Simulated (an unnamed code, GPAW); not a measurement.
# Accuracy in the optics of BiAsP2 (model structure), part 2 of 2

Aim: to see which settings the spectrum of BiAsP2 (model structure) depends on. The structure is a model built here, which may or may not match a known phase. The cell is first relaxed with the unnamed code.

GPAW 26.7.0; DFT, LDA, plane-wave PAW (GPAW data sets), scalar-relativistic, RPA, optical limit.

So far. Step 3 (Ground state): There is a gap, 0.43 eV on this mesh (points off the mesh can give less), so no carriers' term is needed. Step 6 (Scissors of 1 eV): The static polarisability goes from 21.3 to 10.5 Å.

### Step 9. Broadening, 0.3 eV

The broadening is typed; it stands in for lifetimes and for the finite mesh, and it sets peak heights.

Contents of df.py:

```python
from gpaw.response.df import DielectricFunction

df = DielectricFunction('full.gpw', frequencies={'type': 'nonlinear', 'domega0': 0.03, 'omega2': 8},
                        ecut=80,
                        eta=0.3,
                        nbands=63,
                        truncation='2D',
                        txt='df.txt')
for direction in ['x']:
    df.get_polarizability(xc='RPA', direction=direction, filename=f'df_{direction}.csv')
```

Run with:

```
> OMP_NUM_THREADS=1 python df.py
```

The log of the run:

```text
Using integrator: PointIntegrator
NonLinearFrequencyDescriptor(from 0.000 to 41.107 eV, 439 points)
Nonperiodic BCs:  [False False  True]
Using integrator: PointIntegrator
NonLinearFrequencyDescriptor(from 0.000 to 41.107 eV, 439 points)
Nonperiodic BCs:  [False False  True]

Calculating chi0 body with:
    Ground state adapter containing:
    Number of spins: 1
    Number of kpoints: 288
    Number of irreducible kpoints: 90
    Number of completely occupied states: 15
    Number of partially occupied states: 15

    Linear response parametrization:
    q_c: [0.0, 0.0, 0.0]
[...]
Calculating chi0 optical extensions with:
    Ground state adapter containing:
    Number of spins: 1
    Number of kpoints: 288
    Number of irreducible kpoints: 90
    Number of completely occupied states: 15
    Number of partially occupied states: 15

    Linear response parametrization:
    Number of frequency points: 439
    Planewave cutoff: 80.0
    Number of bands: 63
    Number of planewaves: 469
    Broadening (eta): 0.3
Integrating chi0 head and wings.

Symmetries of q_c:
    Direct symmetries (Uq -> q): 2
    Indirect symmetries (TUq -> q): 2
In total 4 allowed symmetries.

90 groups of equivalent kpoints. 68.75% reduction.

Integral kind: spectral function wings
```

Numbers from this step:

| Item | Value |
| --- | --- |
| static polarisability along x | 16.85 Å |
| strongest absorbance peak | 2.735 eV |
| peak absorbance | 14.69 % |

The gap is small and seen on the mesh alone; bands may touch between the points, and no carriers' term was added.

The absorbance of the free sheet has structure finer than the step of the table below, so its rows give means over 0.5 eV, whole bins alone (the curve runs from 0 to 16.3 eV). Peaks (eV: height): base run 0.34: 4.97, 0.91: 4.89, 2.06: 21.6, 2.70: 17.8, 3.14: 17.0, 3.68: 15.6; broadening, 0.3 eV 2.74: 14.7.

The runs together. Table of absorbance of the free sheet by photon energy; means over each step:

```tsv
photon energy (eV)	base run (%)	broadening, 0.3 eV (%)
0.5	2.32	1.65
1.0	3.26	3.51
1.5	7.50	7.34
2.0	17.6	13.3
2.5	15.5	14.5
3.0	15.5	14.4
3.5	13.9	13.5
4.0	12.3	12.4
4.5	11.7	11.4
5.0	10.4	10.4
5.5	8.79	9.08
6.0	7.23	7.91
6.5	7.12	7.35
7.0	6.24	6.72
7.5	6.04	6.42
8.0	5.87	6.30
8.5	6.63	6.48
9.0	6.26	6.18
9.5	5.40	5.54
10.0	4.64	4.89
10.5	4.08	4.37
11.0	3.65	4.02
11.5	3.66	3.91
12.0	3.85	3.88
12.5	3.51	3.66
13.0	3.20	3.39
13.5	3.02	3.18
14.0	2.86	3.00
14.5	2.60	2.77
15.0	2.37	2.56
15.5	2.21	2.43
16.0	2.33	2.39
```

The static polarisability goes from 21.3 to 16.8 Å.

### Step 10. Coarser mesh, 10×12×1

A change of the response mesh tests the sum over the zone.

This step: DFT, LDA, plane-wave PAW (GPAW data sets), scalar-relativistic, bands at fixed density (GPAW 26.7.0).

Contents of nscf.py:

```python
from ase.dft.bandgap import bandgap
from gpaw import GPAW, FermiDirac

calc = GPAW('gs.gpw').fixed_density(kpts={'size': (10, 12, 1), 'gamma': True}, nbands=69, convergence={'bands': 63},
                                    occupations=FermiDirac(0.001), txt='nscf.txt')
print('gap (eV)', bandgap(calc, output=None)[0])
print('direct gap (eV)', bandgap(calc, direct=True, output=None)[0])
print('top band over the Fermi level (eV)', min(calc.get_eigenvalues(kpt=k)[62] for k in range(len(calc.get_ibz_k_points()))) - calc.get_fermi_level())
calc.write('full.gpw', mode='all')
```

Run with:

```
> OMP_NUM_THREADS=1 python nscf.py
```

The log of the run:

```text
Diagonalizing LCAO Hamiltonian
Converting LCAO to pw mode
convergence criteria:
- Maximum integral of absolute [eigenst]ate change: 4e-08 eV^2 / valence electron
maximum number of iterations: 150

SCF iterations
|iter     |      energy | eigst |  dens |
|iter:   1||             | +3.48 |       |
|iter:   2||             | +2.11 |       |
|iter:   3||             | +1.03 |       |
[...]
|iter:  17||             | -6.76 |       |
|iter:  18||             | -6.99 |       |
```

The run was cut off at its time limit.

### Step 11. Result

Missteps, static runs and runs along another axis are left out of this table.

The series side by side:

```tsv
no.	run	static polarisability along x (Å)
1	dielectric function, RPA	21.29
2	scissors of 1 eV	10.54
3	broadening, 0.3 eV	16.85
```

### Step 12. Outcome

* static polarisability along x: 21.3 Å

The static polarisability, missteps apart, moves most in “scissors of 1 eV” (-50 %) and “broadening, 0.3 eV” (-21 %). On the mesh the gap is 0.31 eV and the least direct gap 0.32 eV. Across the runs of step 11 the static polarisability along x runs from 10.5 Å (scissors of 1 eV) to 21.3 Å (dielectric function, RPA). Excitons and phonon-assisted transitions are missing; LDA gaps are as a rule too small, which pulls the onset down and the polarisability up, while the missing spin-orbit coupling works the other way with such heavy atoms. Spin-orbit coupling is left out although heavy atoms are present. The curves end at 16 eV, about where the summed bands run out. GPAW gives the polarisability directly, with the Coulomb interaction cut off across the sheet. In the base run the sum runs over mesh points 0.09 Å⁻¹ apart with no interpolation, so peaks are partly noise of the mesh; over so small a direct gap single mesh points weigh heavily, so ε∞, n and their changes from run to run can be far off. Besides steps told in other documents, this task had 1 step that ran out of time; those not told in a step above aren't shown.

[Machine, clock and banner lines and Python warnings are left out of the logs.]

[Logs are printed without paths, hosts, clocks, repeated set-up lines and the standing remarks that a program may print on its own settings, such as how far it seeks lower states.]

[Hosts, paths, dates, database ids (printed as entryN), source tags and the programs' standing remarks are cut or masked in the printed files.]
